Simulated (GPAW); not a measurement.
# Near-edge structure at the Mn K edge of MnPbO3 (Pm-3m)

What does one-electron theory with a core hole give for the Mn K edge of MnPbO3 (Pm-3m)?

Method: X-ray absorption from dipole matrix elements to empty bands, plane-wave PAW LDA, without spin-orbit coupling, in GPAW 26.7.0.

**1. Set-up**

Symmetry: Pm-3m, No. 221, cubic system. Conventional cell: a = 3.915 Å, b = 3.915 Å, c = 3.915 Å, α = 90.00°, β = 90.00°, γ = 90.00°. Pb has 12 O at 2.77 Å nearest. Mn has 6 O at 1.96 Å nearest. Nearest to O lie 2 Mn at 1.96 Å and 4 Pb at 2.77 Å. Farther neighbours and most contacts between anions are not listed.

Coordinates:

```xyz
10
Lattice="3.9146 3.9146 0.0000 0.0000 3.9146 3.9146 3.9146 0.0000 3.9146" Properties=species:S:1:pos:R:3 pbc="T T T"
Pb    0.0000    0.0000    0.0000
Pb    3.9146    3.9146    3.9146
Mn    1.9573    1.9573    1.9573
Mn    5.8719    5.8719    5.8719
O     1.9573    1.9573    0.0000
O     1.9573    1.9573    3.9146
O     1.9573    0.0000    1.9573
O     1.9573    3.9146    1.9573
O     0.0000    1.9573    1.9573
O     3.9146    1.9573    1.9573
```

**2. The field without a hole**

The ground state comes first: it tells whether the system has a gap, which decides how the excited electron is treated.

scf.py reads:

```python
import numpy as np
from ase import Atoms
from ase.parallel import parprint, paropen
from gpaw import GPAW, PW, FermiDirac, Mixer, MixerDif, setup_paths
from gpaw.test import gen
setup_paths.insert(0, '.')
gen('Mn', name='nch1s', xcname='LDA', corehole=(1, 0, 0), write_xml=True)
from gpaw.mpi import world
world.barrier()

atoms = Atoms('Pb2Mn2O6',
    cell=[[3.914633, 3.914633, 0],
     [0, 3.914633, 3.914633],
     [3.914633, 0, 3.914633]],
    scaled_positions=[[0, 0, 0],
     [0.5, 0.5, 0.5],
     [0.25, 0.25, 0.25],
     [0.75, 0.75, 0.75],
     [0.5, 0, 0],
     [0, 0.5, 0.5],
     [0, 0, 0.5],
     [0.5, 0.5, 0],
     [0, 0.5, 0],
     [0.5, 0, 0.5]],
    magmoms=[0.0, 0.0, 4.0, -4.0, 0.0, 0.0, 0.0, 0.0, 0.0, 0.0],
    pbc=True)
atoms.calc = calc = GPAW(legacy_gpaw=True, mode=PW(500), xc='LDA', setups={2: 'nch1s'},
    kpts={'size': (6, 6, 6), 'gamma': True}, occupations=FermiDirac(0.05),
    charge=0, mixer=MixerDif(0.05, 8, 50), maxiter=150,
    convergence={'density': 0.0001}, txt='scf.txt')
energy = atoms.get_potential_energy() + calc.get_reference_energy()
ef = calc.get_fermi_level()
out = dict(energy=energy, fermi=ef, forces=atoms.get_forces().tolist(), magmoms=atoms.get_magnetic_moments().tolist())
parprint(f'all-electron energy {energy:.4f} eV, Fermi level {ef:.4f} eV')
ev = np.array([[calc.get_eigenvalues(k, s) for k in range(len(calc.get_ibz_k_points()))] for s in range(calc.get_number_of_spins())])
out['homo'], out['lumo'], out['counts'] = ev[ev < ef].max(), ev[ev > ef].min(), sorted(set((ev < ef).sum((0, 2)).tolist()))
out['filled'] = (ev[:, 0] < ef).sum(1).tolist()
import json
with paropen('out.json', 'w') as f:
    json.dump(out, f)
```

Started as:

```bash
OMP_NUM_THREADS=1 mpirun -n 4 gpaw python scf.py
```

Numbers of over 12 decimals in the logs are rounded to 6 here.

The program printed:

```text
Input parameters:
  convergence: {density: 0.0001}
  kpts: {gamma: True,
         size: (6, 6, 6)}
  maxiter: 150
  mixer: {backend: pulay,
          beta: 0.05,
          method: difference,
          nmaxold: 8,
          weight: 50}
  mode: {ecut: 500.0,
         name: pw}
  occupations: {fixmagmom: False,
                name: fermi-dirac,
                width: 0.05}
  setups: {2: nch1s}

Initialize ...

[... PAW data sets ...]

Reference energy: -1209020.259620  # eV

Spin-polarized calculation.
Initial magnetic moment: 0.000000

[... convergence settings ...]
Symmetries present (total): 24
  [... symmetry matrices ...]

216 k-points: 6 x 6 x 6 Monkhorst-Pack grid + [1/12,1/12,1/12]
16 k-points in the irreducible part of the Brillouin zone
       k-points in crystal coordinates                weights
   0:     0.00000000    0.00000000    0.00000000          1/216
   1:     0.16666667    0.16666667    0.00000000          6/216
   2:     0.16666667    0.16666667    0.16666667          8/216
   3:     0.33333333    0.16666667    0.16666667         12/216
   4:     0.33333333    0.33333333   -0.33333333         12/216
   5:     0.33333333    0.33333333    0.00000000          6/216
   6:     0.33333333    0.33333333    0.16666667         24/216
   7:     0.33333333    0.33333333    0.33333333          8/216
   8:     0.50000000    0.33333333   -0.33333333         24/216
   9:     0.50000000    0.33333333   -0.16666667         12/216
          ...
  15:     0.50000000    0.50000000    0.50000000          4/216

Wave functions: Plane wave expansion
  Cutoff energy: 500.000 eV
  Number of coefficients (min, max): 3010, 3071
  Pulay-stress correction: 0.000000 eV/Ang^3 (de/decut=0.000000)
  Using FFTW library
  Wavefunction extrapolation:
    Improved wavefunction reuse through dual PAW basis

Occupation numbers: Fermi-Dirac:
  width: 0.0500  # eV

Eigensolver
   Davidson(niter=2)

Densities:
  Coarse grid: 30*30*30 grid
  Fine grid: 60*60*60 grid
  Total Charge: 0.000000

Density mixing:
  Method: difference
  Backend: pulay
  Linear mixing parameter: 0.05
  old densities: 8
  Width of damping distribution: 1.1
  Damping of long wavelength oscillations: 50

[... Hamiltonian set-up ...]
Number of atoms: 10
Number of atomic orbitals: 68
Number of bands in calculation: 61
Number of valence electrons: 94
Bands to converge: occupied

... initialized

Initializing position-dependent things.

Density initialized from atomic densities
Creating initial wave functions:
  61 bands from LCAO basis set

                         Mn

                   Pb
             O

              O
        O    Mn   O
            O
             O
       Pb

Atomic positions and initial magnetic moments

Positions:
   0 Pb     0.000000    0.000000    0.000000    ( 0.0000,  0.0000,  0.0000)
   1 Pb     3.914633    3.914633    3.914633    ( 0.0000,  0.0000,  0.0000)
   2 Mn     1.957316    1.957316    1.957316    ( 0.0000,  0.0000,  4.0000)
   3 Mn     5.871949    5.871949    5.871949    ( 0.0000,  0.0000, -4.0000)
   4 O      1.957316    1.957316    0.000000    ( 0.0000,  0.0000,  0.0000)
   5 O      1.957316    1.957316    3.914633    ( 0.0000,  0.0000,  0.0000)
   6 O      1.957316    0.000000    1.957316    ( 0.0000,  0.0000,  0.0000)
   7 O      1.957316    3.914633    1.957316    ( 0.0000,  0.0000,  0.0000)
   8 O      0.000000    1.957316    1.957316    ( 0.0000,  0.0000,  0.0000)
   9 O      3.914633    1.957316    1.957316    ( 0.0000,  0.0000,  0.0000)

Unit cell:
           periodic     x           y           z      points  spacing
  1. axis:    yes    3.914633    3.914633    0.000000    30     0.1507
  2. axis:    yes    0.000000    3.914633    3.914633    30     0.1507
  3. axis:    yes    3.914633    0.000000    3.914633    30     0.1507

  Lengths:   5.536127   5.536127   5.536127
  Angles:   60.000000  60.000000  60.000000

[...]
iter:  30   -77.262559c  -7.62c -3.84    -0.0000
iter:  31   -77.262519c  -7.58c -3.79    -0.0000
iter:  32   -77.262565c  -7.47c -3.85    -0.0000
iter:  33   -77.262484c  -7.13  -3.79    -0.0000
iter:  34   -77.262289c  -5.77  -3.93    -0.0000
iter:  35   -77.262649c  -5.55  -4.11c   -0.0000
iter:  36   -77.262374c  -6.21  -3.67    -0.0000
iter:  37   -77.262340c  -6.69  -4.35c   -0.0000
iter:  38   -77.262356c  -8.09c -4.87c   -0.0000

Converged after 38 iterations.

Dipole moment: (0.000000, 0.000000, 0.000000) |e|*Ang

Total magnetic moment: (0.000000, 0.000000, -0.000000)
Local magnetic moments:
   0 Pb ( 0.000000,  0.000000, -0.000000)
   1 Pb ( 0.000000,  0.000000, -0.000000)
   2 Mn ( 0.000000,  0.000000,  2.462760)
   3 Mn ( 0.000000,  0.000000, -2.462760)
   4 O  ( 0.000000,  0.000000, -0.000000)
   5 O  ( 0.000000,  0.000000, -0.000000)
   6 O  ( 0.000000,  0.000000, -0.000000)
   7 O  ( 0.000000,  0.000000, -0.000000)
   8 O  ( 0.000000,  0.000000, -0.000000)
   9 O  ( 0.000000,  0.000000, -0.000000)

Energy contributions relative to reference atoms: (reference = -1209020.259620)

Kinetic:        +19.745174
Potential:      -27.434137
External:        +0.000000
XC:             -69.688538
Entropy (-ST):   -0.016371
Local:           +0.123330
SIC:             +0.000000
--------------------------
Free energy:    -77.270541
Extrapolated:   -77.262356

Spin contamination: 2.698724 electrons
Showing only first 2 kpts
                      Up                     Down
 Kpt  Band  Eigenvalues  Occupancy  Eigenvalues  Occupancy
  0    45      5.93355    1.00000      5.93355    1.00000
  0    46      5.93355    1.00000      5.93355    1.00000
  0    47      6.60122    0.38741      6.60122    0.38742
  0    48      6.60122    0.38741      6.60122    0.38742

  1    45      5.77395    1.00000      5.77395    1.00000
  1    46      5.96637    1.00000      5.96637    1.00000
  1    47      6.60182    0.38457      6.60182    0.38457
  1    48      7.43282    0.00000      7.43282    0.00000

Fermi level: 6.57831

Gap: 0.103 eV
Transition (v -> c):
  (s=0, k=15, n=46, [0.50, 0.50, 0.50]) -> (s=1, k=12, n=47, [0.50, 0.50, 0.00])
Direct/indirect transitions are different
Direct gap: 0.217 eV
Transition at: (s=0->1, k=12, n=46, [0.50, 0.50, 0.00])

Forces in eV/Ang:
  0 Pb    0.00000    0.00000   -0.00000
  1 Pb   -0.00000    0.00000    0.00000
  2 Mn    0.00000    0.00000    0.00000
  3 Mn    0.00000    0.00000    0.00000
  4 O     0.00000   -0.00000    0.00000
  5 O    -0.00000   -0.00000   -0.00000
  6 O    -0.00000    0.00000    0.00000
  7 O     0.00000   -0.00000    0.00000
  8 O     0.00000   -0.00000    0.00000
  9 O    -0.00000   -0.00000    0.00000
Scalar-relativistic atomic LDA calculation for Mn (Manganese, Z=25)
Core hole in 1s state (1s occupation: 2.0)
600 radial gridpoints.
|------------------------------------------------|
|------------------------------------------------|
[... the atom generator's iteration count ...]

Energy contributions:
-------------------------
Kinetic:    +1167.899392
XC:           -49.721188
Potential:  -2274.145488
-------------------------
Total:      -1155.967283

state      eigenvalue         ekin         rmax
-----------------------------------------------
1s^2.0 :  -235.654231   306.862693        0.040
2s^2.0 :   -27.269400    55.338432        0.233
2p^6.0 :   -23.144030    54.021996        0.188
3s^2.0 :    -3.137901    11.952102        0.736
3p^6.0 :    -2.002579    10.379009        0.751
3d^5.0 :    -0.257567     6.192382        0.757
4s^2.0 :    -0.194105     1.112499        2.490
4p^0.0 :    -0.054042     0.531337        3.391
-----------------------------------------------
(units: Bohr and Hartree)

Generating PAW setup
Kinetic energy of the core from tauc = 1056.042782
Cutoffs:
rc(s)=2.410
rc(p)=2.420
rc(d)=2.150
rc(vbar)=2.350
rc(comp)=2.290
rc(nct)=2.420

Kinetic energy of the core states: 1048.534225
Charge: 0.0
Core electrons: 10.0
Valence electrons: 15.0
Pseudo-core charge: 0.000000
Shape function alpha=1.907
Pseudo-electron charge 4.612870
state    eigenvalue         norm
--------------------------------
3s(2) :    -3.137901     0.111894
4s(2) :    -0.194105     1.047649
3p(6) :    -2.002579     0.093479
4p(0) :    -0.054042     0.998675
3d(5) :    -0.257567     0.346582
*d    :     0.742433
--------------------------------

Diagonalizing with gridspacing h=0.050

state   all-electron     PAW
-------------------------------
3s:      -3.137901    -3.138225
3p:      -2.002579    -2.003494
3d:      -0.257567    -0.258868
*f:                    0.069536
-------------------------------
all-electron energy -1209097.5220 eV, Fermi level 6.5783 eV
```

Run time: 2 min. Hardware: 4 MPI ranks of Arm Neoverse V1, shared host; peak memory 0.41 GiB; 8 min of CPU time.

The mesh shows a gap of only 0.10 eV, so the system is treated as a metal and the core electron is put at the Fermi level (neutral cell).

Site moments (μB): 0.00, 0.00, 2.46, -2.46, 0.00, 0.00, 0.00, 0.00, 0.00, 0.00.

**3. Cell without a hole, the energy reference**

The photon energy needs a difference of total energies, so the cell and mesh of the coming hole run are first run without a hole.

Edit scf.py of step 2 so:

```diff
@@ -27,3 +27,3 @@
 atoms.calc = calc = GPAW(legacy_gpaw=True, mode=PW(500), xc='LDA', setups={2: 'nch1s'},
-    kpts={'size': (6, 6, 6), 'gamma': True}, occupations=FermiDirac(0.05),
+    kpts={'size': (6, 6, 6), 'gamma': True}, occupations=FermiDirac(0.1),
     charge=0, mixer=MixerDif(0.05, 8, 50), maxiter=150,
```

The program printed:

```text
Input parameters:
  convergence: {density: 0.0001}
  kpts: {gamma: True,
         size: (6, 6, 6)}
  maxiter: 150
  mixer: {backend: pulay,
          beta: 0.05,
          method: difference,
          nmaxold: 8,
          weight: 50}
  mode: {ecut: 500.0,
         name: pw}
  occupations: {fixmagmom: False,
                name: fermi-dirac,
                width: 0.1}
  setups: {2: nch1s}

Initialize ...

[...]
4s(2) :    -0.194105     1.047649
3p(6) :    -2.002579     0.093479
4p(0) :    -0.054042     0.998675
3d(5) :    -0.257567     0.346582
*d    :     0.742433
--------------------------------

Diagonalizing with gridspacing h=0.050

state   all-electron     PAW
-------------------------------
3s:      -3.137901    -3.138225
3p:      -2.002579    -2.003494
3d:      -0.257567    -0.258868
*f:                    0.069536
-------------------------------
all-electron energy -1209097.5214 eV, Fermi level 6.6642 eV
[key lines of the parts left out:]
Converged after 43 iterations.
Dipole moment: (-0.000000, -0.000000, -0.000000) |e|*Ang
Free energy:    -77.293589
Fermi level: 6.66419
```

It took 2.2 min on 4 MPI ranks; peak memory 0.41 GiB.

Reference energy: -1209097.521 eV with the cores included.

(Part 1 of 2 ends here.)

[Banner, clock and machine lines of the logs are left out without a mark of their own.]

[Logs are printed without paths, hosts, clocks, repeated set-up lines and the standing remarks that a program may print on its own settings, such as how far it seeks lower states.]

[Hosts, paths, dates, database ids (printed as entryN), source tags and the programs' standing remarks are cut or masked in the printed files.]

[Lists of maxima count a maximum above −3 eV only where it reaches 4 % of the highest in the window and stands out from its surroundings by 2 % of it (1.5 % where it reaches 55 %); shoulders and weaker maxima are passed over, and of the rest the first, up to two pre-edge ones and the few strongest are named.]
